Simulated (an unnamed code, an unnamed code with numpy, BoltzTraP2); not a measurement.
# CdTe: |S| of holes against n = N_ionised, fitted and tested on a withheld row

The database entry behind the starting cell differs from later determinations by our own check (an axis about 1.1 % short against later determinations), so it need not match the best structure at ambient conditions.

System: CdTe, 1 Cd and 1 Te in the cell, space group F-43m. Cell as run: a = 4.533, b = 4.533, c = 4.533 Å, angles 60.0, 60.0, 60.0°, 2 atoms. From the study “What limits the mobility in CdTe”.

Method: DFT LDA, scalar-relativistic, plane waves, PAW (unnamed code). Settings shared by all rows: cutoff 420 eV. The relaxation-time mobilities include in-scattering, computed again from the inputs after a first pass without it. The continuum model cannot tell whether a carrier traps itself on a few atoms, as holes do in many halides and oxides. Two models stand side by side: the polaron model dresses the carrier and counts polar modes alone, while the relaxation-time model keeps the bare mass and adds acoustic and impurity scattering, so their mobilities need not agree. Hellwarth's formula also reads low where kT is well under the phonon energy, by about 3kT/2ħω. These are closed-form models on parabolic, isotropic bands, good for trends.

Parabolic valleys; elastic rates added, polar scattering with in-scattering (Rode's ladder).

The table, with one value held back:

```
n = N_ionised (cm⁻³)  |S| of holes (μV/K)
            1.000e15                 1136
            1.000e16                  939
            1.000e17                    ?
            1.000e18                  563
            1.000e19                  376
            1.000e20                  179
```

**Question.** Choose a law, fit it, and give the withheld |S| of holes (n = N_ionised = 1.000e17 cm⁻³).

**Law.** For a non-degenerate semiconductor the Seebeck coefficient moves by (k/e) ln 10 = 198 μV/K for each decade of carriers, a straight line in log10 n. Only rows with |S| over 200 μV/K (a picked bound, near the onset of degeneracy) and past any maximum of |S| are used. In symbols, S = c0 + c1 log10 n, with |S| of holes in μV/K.

**Fit.** Least squares on 4 rows: the means are 17 for log10 n and 753.5 for the value; the sums about the means are Sxx = 10 and Sxy = -1896. So c1 = Sxy/Sxx = -189.6 and c0 = 753.5 − c1 × 17 = 3976.7.

```
n = N_ionised (cm⁻³)  log10 n  computed     fit  computed − fit
            1.000e15       15      1136  1132.7             3.3
            1.000e16       16       939   943.1            -4.1
            1.000e18       18       563   563.9            -0.9
            1.000e19       19       376   374.3             1.7
```

The slope is -190 μV/K a decade, 96 % of the non-degenerate 198.

**Prediction.** At n = N_ionised = 1.000e17 cm⁻³, log10 n = 17, so the law predicts 753.5 μV/K. The computed value is 746 μV/K, 7.5 below the prediction (1.0 % of it). The row lies between fitted rows, so this is an interpolation. The miss is 2.7 times the rms residual of the fit, 2.8.

Measured cost of this study's runs, whether or not they are used above (LDA, CdTe, 2 atoms), all on 2 threads of AMD EPYC 9R45 (Zen 5), shared host:

| program | run | k-mesh | cutoff | dense mesh | runs | wall time |
| --- | --- | --- | --- | --- | --- | --- |
| unnamed code | SCF | 6×6×6 | 420 eV | – | 1 | 0.98 s |
| unnamed code | SCF | 8×8×8 | 420 eV | – | 1 | 1 s |
| unnamed code | SCF, dense-mesh levels and bands, from a saved state | 8×8×8 | 420 eV | 18×18×18 | 1 | 4.9 s |
| unnamed code | SCF and states at listed k-points, from a saved state | 8×8×8 | 420 eV | – | 1 | 3.5 s |
| BoltzTraP2 | BoltzTraP2 interpolation and integration | – | – | 18×18×18 | 1 | 5.2 s |
| unnamed code | SCF and states at listed k-points | 6×6×6 | 420 eV | – | 4 | 0.72 to 1.2 s each |
| unnamed code | relaxation of atoms and states at listed k-points | 6×6×6 | 420 eV | – | 2 | 3.3 to 3.5 s each |
| unnamed code | DFPT phonons | 8×8×8 | 420 eV | – | 1 | 23 s |

[Launcher and loader lines and one remark on files are left out of these logs.]

[Logs are printed without paths, hosts, clocks, repeated set-up lines and the standing remarks that a program may print on its own settings, such as how far it seeks lower states.]

[Hosts, paths, dates, database ids (printed as entryN), source tags and the programs' standing remarks are cut or masked in the printed files.]
